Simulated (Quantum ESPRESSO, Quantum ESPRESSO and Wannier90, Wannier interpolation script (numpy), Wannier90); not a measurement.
**Berry curvature and Hall response of MnHg**

Aim: the intrinsic anomalous Hall and Nernst conductivities of MnHg, and how far they are converged.

Calculated with Quantum ESPRESSO and Wannier90; PBE, plane waves, spinors with spin–orbit coupling; Wannier interpolation.

## Step 1: The starting structure

The structure is tetragonal, space group P4/mmm (No. 123). The conventional cell has a = 3.288 Å, b = 3.288 Å, c = 3.313 Å, α = 90.00°, β = 90.00°, γ = 90.00°. Mn has 8 Hg at 2.85 Å nearest. Hg has 8 Mn at 2.85 Å nearest. Farther neighbours are not listed.

The cell is taken from the Crystallography Open Database. 

## Step 2: The state with spin–orbit coupling

Without spin–orbit coupling the anomalous Hall conductivity of a collinear magnet vanishes, so the run uses two-component states. It also sets the energy scale for the windows of the Wannier step. With the coupling on, the direction of the moments lowers the symmetry and decides which components may be finite.

Starting order: parallel moments, majority spin along (1.00, 0.00, 0.00).

File scf.in:

```
&control
  calculation = 'scf', prefix = 'w', outdir = './tmp', pseudo_dir = './pseudo'
/
&system
  ibrav = 0, nat = 2, ntyp = 2
  ecutwfc = 82
  occupations = 'smearing', smearing = 'fd', degauss = 0.003675
  nbnd = 55
  noncolin = .true., lspinorb = .true.
  starting_magnetization(1) = 0.350, angle1(1) = 90.0000, angle2(1) = 0.0000
/
&electrons
  conv_thr = 1e-09, mixing_beta = 0.4, mixing_mode = 'plain', electron_maxstep = 100
/
CELL_PARAMETERS angstrom
 3.28800000 0.00000000 0.00000000
 0.00000000 3.28800000 0.00000000
 0.00000000 0.00000000 3.31300000
ATOMIC_SPECIES
 Mn 1.0 Mn.upf
 Hg 1.0 Hg.upf
ATOMIC_POSITIONS crystal
 Mn 0.50000000 0.50000000 0.50000000
 Hg 0.00000000 0.00000000 0.00000000
K_POINTS automatic
 6 6 6 0 0 0
```

The run is started by

```bash
$ OMP_NUM_THREADS=1 mpirun -n 4 pw.x -nk 4 -in scf.in > scf.out
```

Log:

```text
[excerpt: banner, timings and solver notes left out]
Program PWSCF v.7.5 starts
     bravais-lattice index     =            0
     lattice parameter (alat)  =       6.2134  a.u.
     unit-cell volume          =     241.7028 (a.u.)^3
     number of atoms/cell      =            2
     number of atomic types    =            2
     number of electrons       =        35.00
     number of Kohn-Sham states=           55
     kinetic-energy cutoff     =      82.0000  Ry
     charge density cutoff     =     328.0000  Ry
     scf convergence threshold =      1.0E-09
     mixing beta               =       0.4000
     number of iterations used =            8  plain     mixing
     Exchange-correlation= PBE
                           (   1   4   3   4   0   0   0)
     Noncollinear calculation with spin-orbit
     celldm(1)=   6.213419  celldm(2)=   0.000000  celldm(3)=   0.000000
     celldm(4)=   0.000000  celldm(5)=   0.000000  celldm(6)=   0.000000
     crystal axes: (cart. coord. in units of alat)
               a(1) = (   1.000000   0.000000   0.000000 )
               a(2) = (   0.000000   1.000000   0.000000 )
               a(3) = (   0.000000   0.000000   1.007603 )
     reciprocal axes: (cart. coord. in units 2 pi/alat)
               b(1) = (  1.000000  0.000000  0.000000 )
               b(2) = (  0.000000  1.000000  0.000000 )
               b(3) = (  0.000000  0.000000  0.992454 )
     PseudoPot. # 1 for Mn read from file:
     ./pseudo/Mn.upf
     Pseudo is Norm-conserving + core correction, Zval = 15.0
     Generated using ONCVPSP code by D. R. Hamann
     PseudoPot. # 2 for Hg read from file:
     ./pseudo/Hg.upf
     Pseudo is Norm-conserving + core correction, Zval = 20.0
     Generated using ONCVPSP code by D. R. Hamann
     atomic species   valence    mass     pseudopotential
     Mn               15.00     1.00000     Mn( 1.00)
     Hg               20.00     1.00000     Hg( 1.00)
      8 Sym. Ops., with inversion, found
   Cartesian axes
     site n.     atom                  positions (alat units)
         1        Mn     tau(   1) = (   0.5000000   0.5000000   0.5038017  )
         2        Hg     tau(   2) = (   0.0000000   0.0000000   0.0000000  )
     number of k points=    64  Fermi-Dirac smearing, width (Ry)=  0.0037
                       cart. coord. in units 2pi/alat
        k(    1) = (   0.0000000   0.0000000   0.0000000), wk =   0.0046296
        k(    2) = (   0.0000000   0.0000000   0.1654090), wk =   0.0092593
[... cut ...]
    10.1279  10.1310  11.9250  12.4457  13.1190  13.5588  13.8428  14.3297
    14.3602  15.3771  15.6822  16.2181  17.4662  18.0849  18.2854  18.8725
    19.4694  20.6793  21.3403  22.5976  24.4073  24.7441  25.2450  26.0875
    28.5314  28.7267  29.1221  29.5048  34.3180  34.4995  34.7681
          k =-0.5000 0.3333-0.3308 (  3034 PWs)   bands (ev):
   -98.7782 -98.7470 -64.7227 -60.8497 -60.7486 -60.7366 -42.4725 -42.4639
   -42.4519 -42.4353 -34.1200 -33.7177 -33.2063 -29.8429 -29.4435 -29.0928
     7.8255   7.8751   7.9286   7.9299   9.2339   9.2629   9.9933  10.0098
    10.1913  10.2078  12.1062  12.8723  13.1029  13.1815  14.1522  14.3580
    14.8107  15.7661  16.3764  17.1837  18.0330  18.2975  19.0183  19.3267
    19.8348  20.0496  21.5651  21.7476  22.3491  22.8846  23.1166  23.3750
    26.0216  26.1019  26.6850  27.1548  37.0912  37.1591  37.2734
          k =-0.5000 0.3333 0.4962 (  3040 PWs)   bands (ev):
   -98.7781 -98.7469 -64.7225 -60.8494 -60.7490 -60.7369 -42.4747 -42.4644
   -42.4522 -42.4374 -34.1218 -33.7175 -33.2082 -29.8451 -29.4432 -29.0952
     7.8042   7.8426   7.8979   7.8983   9.1639   9.1886  10.0677  10.1004
    10.4540  10.4765  12.4860  12.8753  12.9042  14.0090  14.2660  14.4437
    15.0096  15.0282  17.1393  18.2020  18.3646  18.4626  18.6004  18.6459
    20.0401  20.0976  20.1760  21.4086  22.2394  22.9989  23.5557  24.0269
    24.0836  24.7699  24.9041  24.9139  38.7004  38.7264  38.8443
     the Fermi energy is    16.7062 ev
!    total energy              =    -551.49475487 Ry
     estimated scf accuracy    <          1.2E-10 Ry
     smearing contrib. (-TS)   =      -0.00128701 Ry
     internal energy E=F+TS    =    -551.49346786 Ry
     The total energy is F=E-TS. E is the sum of the following terms:
     one-electron contribution =    -224.48089391 Ry
     hartree contribution      =     126.99583132 Ry
     xc contribution           =     -92.08469336 Ry
     ewald contribution        =    -361.92371191 Ry
     total magnetization       =     3.98     0.00     0.00 Bohr mag/cell
     absolute magnetization    =     4.22 Bohr mag/cell
     convergence has been achieved in  12 iterations
     XML data file, charge density, pseudopotentials, collected wavefunctions
     Called by init_run:
     Called by electrons:
     Called by c_bands:
     Called by *egterg:
     Called by h_psi:
                                        0.00s GPU  (     758 calls)
     General routines
     Parallel routines
=------------------------------------------------------------------------------=
   JOB DONE.
=------------------------------------------------------------------------------=
=------------------------------------------------------------------------------=
   JOB DONE.
=------------------------------------------------------------------------------=
```

Run time: 2.8 min. Hardware: 4 MPI ranks of Arm Neoverse N1, shared host.

This step gave:

| Quantity | Value |
| --- | --- |
| Fermi energy | 16.71 eV |
| magnetization | 3.98, 0, 0 μB |
| absolute magnetization | 4.22 μB |

Spin moment in the sphere by atom:

| atom | x (μB) | y (μB) | z (μB) | size |
| --- | --- | --- | --- | --- |
| Mn1 | 3.93 | 0.00 | 0.00 | 3.93 |
| Hg2 | -0.01 | 0.00 | 0.00 | 0.01 |

The run ends ferromagnetic, in the typed pattern.

## Step 3: Reference path

A path that lies mostly off the mesh serves as the test of the interpolation.

File bands.in:

```
&control
  calculation = 'bands', prefix = 'w', outdir = './tmp', pseudo_dir = './pseudo', verbosity = 'low'
/
&system
  ibrav = 0, nat = 2, ntyp = 2
  ecutwfc = 82
  occupations = 'smearing', smearing = 'fd', degauss = 0.003675
  nbnd = 55
  noncolin = .true., lspinorb = .true.
  starting_magnetization(1) = 0.350, angle1(1) = 90.0000, angle2(1) = 0.0000
/
&electrons
  conv_thr = 1e-09, mixing_beta = 0.4, mixing_mode = 'plain', electron_maxstep = 100, diago_full_acc = .true.
/
CELL_PARAMETERS angstrom
 3.28800000 0.00000000 0.00000000
 0.00000000 3.28800000 0.00000000
 0.00000000 0.00000000 3.31300000
ATOMIC_SPECIES
 Mn 1.0 Mn.upf
 Hg 1.0 Hg.upf
ATOMIC_POSITIONS crystal
 Mn 0.50000000 0.50000000 0.50000000
 Hg 0.00000000 0.00000000 0.00000000
K_POINTS crystal_b
6
 0.00000000 0.00000000 0.00000000 10
 0.00000000 0.50000000 0.00000000 10
 0.50000000 0.50000000 0.00000000 10
 0.00000000 0.00000000 0.00000000 10
 0.00000000 0.00000000 0.50000000 10
 0.00000000 0.50000000 0.50000000 10
```

The run is started by

```bash
$ OMP_NUM_THREADS=1 mpirun -n 4 pw.x -nk 4 -in bands.in > bands.out
```

Log:

```text
[excerpt: banner, timings and solver notes left out]
[banner, memory and clock lines left out]
     bravais-lattice index     =            0
     lattice parameter (alat)  =       6.2134  a.u.
     unit-cell volume          =     241.7028 (a.u.)^3
     number of atoms/cell      =            2
     number of atomic types    =            2
     number of electrons       =        35.00
     number of Kohn-Sham states=           55
     kinetic-energy cutoff     =      82.0000  Ry
     charge density cutoff     =     328.0000  Ry
     Exchange-correlation= PBE
[...]
-98.7783 -98.7471 -64.7233 -60.8503 -60.7479 -60.7358 -42.4790 -42.4519
   -42.4417 -42.4396 -34.1240 -33.7003 -33.2116 -29.8477 -29.4214 -29.0994
     7.6649   7.7501   7.8132   7.8341   9.3305   9.3392   9.4088   9.4692
    10.4511  10.4800  12.1883  13.1448  13.7715  14.4120  14.4254  14.4387
    14.4871  14.7016  15.1507  15.4225  17.1833  17.2292  18.0275  18.0360
    18.6133  19.6137  19.9699  21.2432  27.5727  27.8575  28.3787  28.5205
    28.6415  28.9766  29.0946  29.7488  33.8711  34.1218  34.4666
     XML data file, pseudopotentials, collected wavefunctions
                                        0.00s GPU  (     516 calls)
                                        0.00s GPU  (     516 calls)
```

The job ended after 81 s (4 MPI ranks; 5.4 min of CPU time).

## Step 4: Non-self-consistent run

This interface needs every point of a uniform mesh, without symmetry, and many empty states for the outer window.

File nscf.in:

```
&control
  calculation = 'nscf', prefix = 'w', outdir = './tmp', pseudo_dir = './pseudo', verbosity = 'low'
/
&system
  ibrav = 0, nat = 2, ntyp = 2
  ecutwfc = 82
  occupations = 'smearing', smearing = 'fd', degauss = 0.003675
  nbnd = 90
  noncolin = .true., lspinorb = .true.
  starting_magnetization(1) = 0.350, angle1(1) = 90.0000, angle2(1) = 0.0000
  nosym = .true., noinv = .true.
/
&electrons
  conv_thr = 1e-09, mixing_beta = 0.4, mixing_mode = 'plain', electron_maxstep = 100, diago_full_acc = .true.
/
CELL_PARAMETERS angstrom
 3.28800000 0.00000000 0.00000000
 0.00000000 3.28800000 0.00000000
 0.00000000 0.00000000 3.31300000
ATOMIC_SPECIES
 Mn 1.0 Mn.upf
 Hg 1.0 Hg.upf
ATOMIC_POSITIONS crystal
 Mn 0.50000000 0.50000000 0.50000000
 Hg 0.00000000 0.00000000 0.00000000
K_POINTS crystal
64
 0.0000000000 0.0000000000 0.0000000000 0.01562500
 0.0000000000 0.0000000000 0.2500000000 0.01562500
 0.0000000000 0.0000000000 0.5000000000 0.01562500
 ... (the rest of the uniform mesh)
```

The run is started by

```bash
$ OMP_NUM_THREADS=1 mpirun -n 4 pw.x -nk 4 -in nscf.in > nscf.out
```

Log:

```text
[excerpt: banner, timings and solver notes left out]
[banner, memory and clock lines left out]
     bravais-lattice index     =            0
     lattice parameter (alat)  =       6.2134  a.u.
     unit-cell volume          =     241.7028 (a.u.)^3
     number of atoms/cell      =            2
     number of atomic types    =            2
     number of electrons       =        35.00
     number of Kohn-Sham states=           90
     kinetic-energy cutoff     =      82.0000  Ry
     charge density cutoff     =     328.0000  Ry
[...]
35.5821  35.6064  36.8857  37.6075  40.0090  40.0891  40.2666  40.3786
    40.6878  40.8323  41.0853  41.3378  42.3747  42.6626  43.8849  44.4881
    46.6063  46.6854  47.1026  47.1606  50.3630  50.5470  50.9881  51.1916
    52.7907  52.8573  53.4030  53.4833  53.6123  54.2894  54.4943  54.6855
    54.7807  54.9706
     the Fermi energy is    16.5987 ev
     (compare with:    16.7062 eV, computed in scf)
     XML data file, pseudopotentials, collected wavefunctions
                                        0.00s GPU  (     578 calls)
                                        0.00s GPU  (     578 calls)
```

Elapsed: 3.3 min, on 4 MPI ranks.

## Step 5: Overlaps, projections and spin matrices

Overlaps between neighbouring points give spreads and the position operator; the spin matrices serve the spin current.

File pw2wan.in:

```
&inputpp
  outdir = './tmp', prefix = 'w', seedname = 'w'
  write_mmn = .true., write_amn = .true., write_spn = .true., spn_formatted = .true.
/
```

The run is started by

```bash
$ OMP_NUM_THREADS=1 mpirun -n 4 pw2wannier90.x -in pw2wan.in > pw2wannier90.out
```

Log:

```text
[excerpt: banner, timings and solver notes left out]
[banner, memory and clock lines left out]
     Reading nscf_save data
     ./tmp/w.save/
     IMPORTANT: XC functional enforced from input :
     Exchange-correlation= PBE
                           (   1   4   3   4   0   0   0)
     Any further DFT definition will be discarded
     Please, verify this is what you really want
     Reading collected, re-writing distributed wavefunctions
      Spin CASE ( non-collinear )
  Wannier mode is: standalone
  -----------------
  *** Reading nnkp
  -----------------
[...]
0.500000    0.500000    0.503802  1  1  1    1.000000
[... cut ...]
  *** Compute  A projections
  Number of local k points =       64
  AMN calculated
  ---------------
  *** Compute  M
  ---------------
  Number of local k points =       64
  MMN calculated
  ------------------
  *** Compute  Spin
  ------------------
  Number of local k points =       64
  SPIN calculated
  *** Orbital terms are not computed
  *** SHC terms are not computed
  ----------------
  *** Write bands
  ----------------
  *** Plot info is not printed
  *** Parity info is not printed
  ------------
  *** Stop pp
  ------------
     Internal routines:
     Internal routines:
```

It took 44 s on 4 MPI ranks; 2.9 min of CPU time.

## Step 6: Wannier90

The subspace is chosen for smoothness across the zone with the frozen states kept; with no localisation steps the functions are the projections of the trial orbitals on that subspace.

File w.win:

```
num_wann = 36
num_bands = 74
exclude_bands = 1-16
dis_win_max = 51.93
dis_froz_max = 19.71
dis_num_iter = 100
dis_conv_tol = 1e-7
dis_mix_ratio = 0.8
num_iter = 0
conv_tol = 1e-6
conv_window = 4
num_print_cycles = 50
guiding_centres = true
spinors = true
spn_formatted = true
write_u_matrices = true
begin projections
f=0.500000,0.500000,0.500000:s;p;d
f=0.000000,0.000000,0.000000:s;p;d
end projections
begin unit_cell_cart
ang
 3.28800000 0.00000000 0.00000000
 0.00000000 3.28800000 0.00000000
 0.00000000 0.00000000 3.31300000
end unit_cell_cart
begin atoms_frac
Mn 0.50000000 0.50000000 0.50000000
Hg 0.00000000 0.00000000 0.00000000
end atoms_frac
mp_grid = 4 4 4
begin kpoints
 0.0000000000 0.0000000000 0.0000000000
 0.0000000000 0.0000000000 0.2500000000
 0.0000000000 0.0000000000 0.5000000000
 ... (the rest of the uniform mesh)
end kpoints
```

The run is started by

```bash
$ OMP_NUM_THREADS=1 mpirun -n 4 wannier90.x w > wannier90.out
```

Log:

```text
[excerpt: banners, tables of k-points and intermediate centres left out]
                                    SYSTEM
                                    ------
                              Lattice Vectors (Ang)
                    a_1     3.288000   0.000000   0.000000
                    a_2     0.000000   3.288000   0.000000
                    a_3     0.000000   0.000000   3.313000
                   Unit Cell Volume:      35.81666  (Ang^3)
                        Reciprocal-Space Vectors (Ang^-1)
                    b_1     1.910944   0.000000   0.000000
                    b_2     0.000000   1.910944   0.000000
                    b_3     0.000000   0.000000   1.896524
 *----------------------------------------------------------------------------*
 |   Site       Fractional Coordinate          Cartesian Coordinate (Ang)     |
 +----------------------------------------------------------------------------+
 | mn   1   0.50000   0.50000   0.50000   |    1.64400   1.64400   1.65650    |
 | hg   1   0.00000   0.00000   0.00000   |    0.00000   0.00000   0.00000    |
 *----------------------------------------------------------------------------*
                                ------------
                                K-POINT GRID
                                ------------
             Grid size =  4 x  4 x  4      Total points =   64
 *---------------------------------- MAIN ------------------------------------*
 |  Number of Wannier Functions               :                36             |
 |  Number of Objective Wannier Functions     :                36             |
 |  Number of input Bloch states              :                74             |
[... cut ...]
  WF centre and spread    4  (  1.644000,  1.644000,  1.656500 )     2.01022693
  WF centre and spread    5  (  1.644000,  1.644000,  1.656500 )     1.99499283
  WF centre and spread    6  (  1.644000,  1.644000,  1.656500 )     1.99499283
  WF centre and spread    7  (  1.644000,  1.644000,  1.656500 )     1.99432789
  WF centre and spread    8  (  1.644000,  1.644000,  1.656500 )     1.99432789
  WF centre and spread    9  (  1.644000,  1.644000,  1.656500 )     0.64731075
  WF centre and spread   10  (  1.644000,  1.644000,  1.656500 )     0.64731075
  WF centre and spread   11  (  1.644000,  1.644000,  1.656500 )     0.61733641
  WF centre and spread   12  (  1.644000,  1.644000,  1.656500 )     0.61733641
  WF centre and spread   13  (  1.644000,  1.644000,  1.656500 )     0.61731165
  WF centre and spread   14  (  1.644000,  1.644000,  1.656500 )     0.61731165
  WF centre and spread   15  (  1.644000,  1.644000,  1.656500 )     0.64620759
  WF centre and spread   16  (  1.644000,  1.644000,  1.656500 )     0.64620759
  WF centre and spread   17  (  1.644000,  1.644000,  1.656500 )     0.61726461
  WF centre and spread   18  (  1.644000,  1.644000,  1.656500 )     0.61726461
  WF centre and spread   19  ( -0.000000, -0.000000,  0.000000 )     1.82755222
  WF centre and spread   20  ( -0.000000, -0.000000,  0.000000 )     1.82755222
  WF centre and spread   21  ( -0.000000,  0.000000, -0.000000 )     1.92966368
  WF centre and spread   22  ( -0.000000,  0.000000,  0.000000 )     1.92966368
  WF centre and spread   23  ( -0.000000,  0.000000,  0.000000 )     1.92704895
  WF centre and spread   24  (  0.000000,  0.000000,  0.000000 )     1.92704895
  WF centre and spread   25  ( -0.000000,  0.000000,  0.000000 )     1.92080409
  WF centre and spread   26  (  0.000000,  0.000000, -0.000000 )     1.92080409
  WF centre and spread   27  ( -0.000000, -0.000000, -0.000000 )     0.72469023
  WF centre and spread   28  ( -0.000000,  0.000000,  0.000000 )     0.72469023
  WF centre and spread   29  ( -0.000000,  0.000000,  0.000000 )     0.71599303
  WF centre and spread   30  ( -0.000000,  0.000000,  0.000000 )     0.71599303
  WF centre and spread   31  ( -0.000000,  0.000000, -0.000000 )     0.71606561
  WF centre and spread   32  (  0.000000,  0.000000,  0.000000 )     0.71606561
  WF centre and spread   33  ( -0.000000,  0.000000,  0.000000 )     0.72413967
  WF centre and spread   34  (  0.000000,  0.000000,  0.000000 )     0.72413967
  WF centre and spread   35  (  0.000000,  0.000000,  0.000000 )     0.71615484
  WF centre and spread   36  (  0.000000,  0.000000,  0.000000 )     0.71615484
  Sum of centres and spreads ( 29.592000, 29.592000, 29.817000 )    44.71434915
         Spreads (Ang^2)       Omega I      =    25.739408842
        ================       Omega D      =     0.000364097
                               Omega OD     =    18.974576212
    Final Spread (Ang^2)       Omega Total  =    44.714349151
 Writing checkpoint file w.chk... done
 *---------------------------------------------------------------------------*
 |                               PLOTTING                                    |
 *---------------------------------------------------------------------------*
 *===========================================================================*
 *===========================================================================*
 All done: wannier90 exiting
```

Numbers from this step:

- gauge-invariant spread: 25.74 Å²
- diagonal spread: 3.64e-4 Å²
- off-diagonal spread: 18.97 Å²
- total spread: 44.71 Å²

[end of part 1 of 3]

[Logs and program files are shortened in this print: banners, set-up blocks, solver, clock and traceback lines can be left out without a mark of their own.]

[Logs are printed without paths, hosts, clocks, repeated set-up lines and the standing remarks that a program may print on its own settings, such as how far it seeks lower states.]

[Hosts, paths, dates, database ids (printed as entryN), source tags and the programs' standing remarks are cut or masked in the printed files.]

[Where a cell is said to come from a database of computed structures, the database is the Materials Project.]

[Lattice constants of own cells that a recipe calls measured were typed without a cited source.]
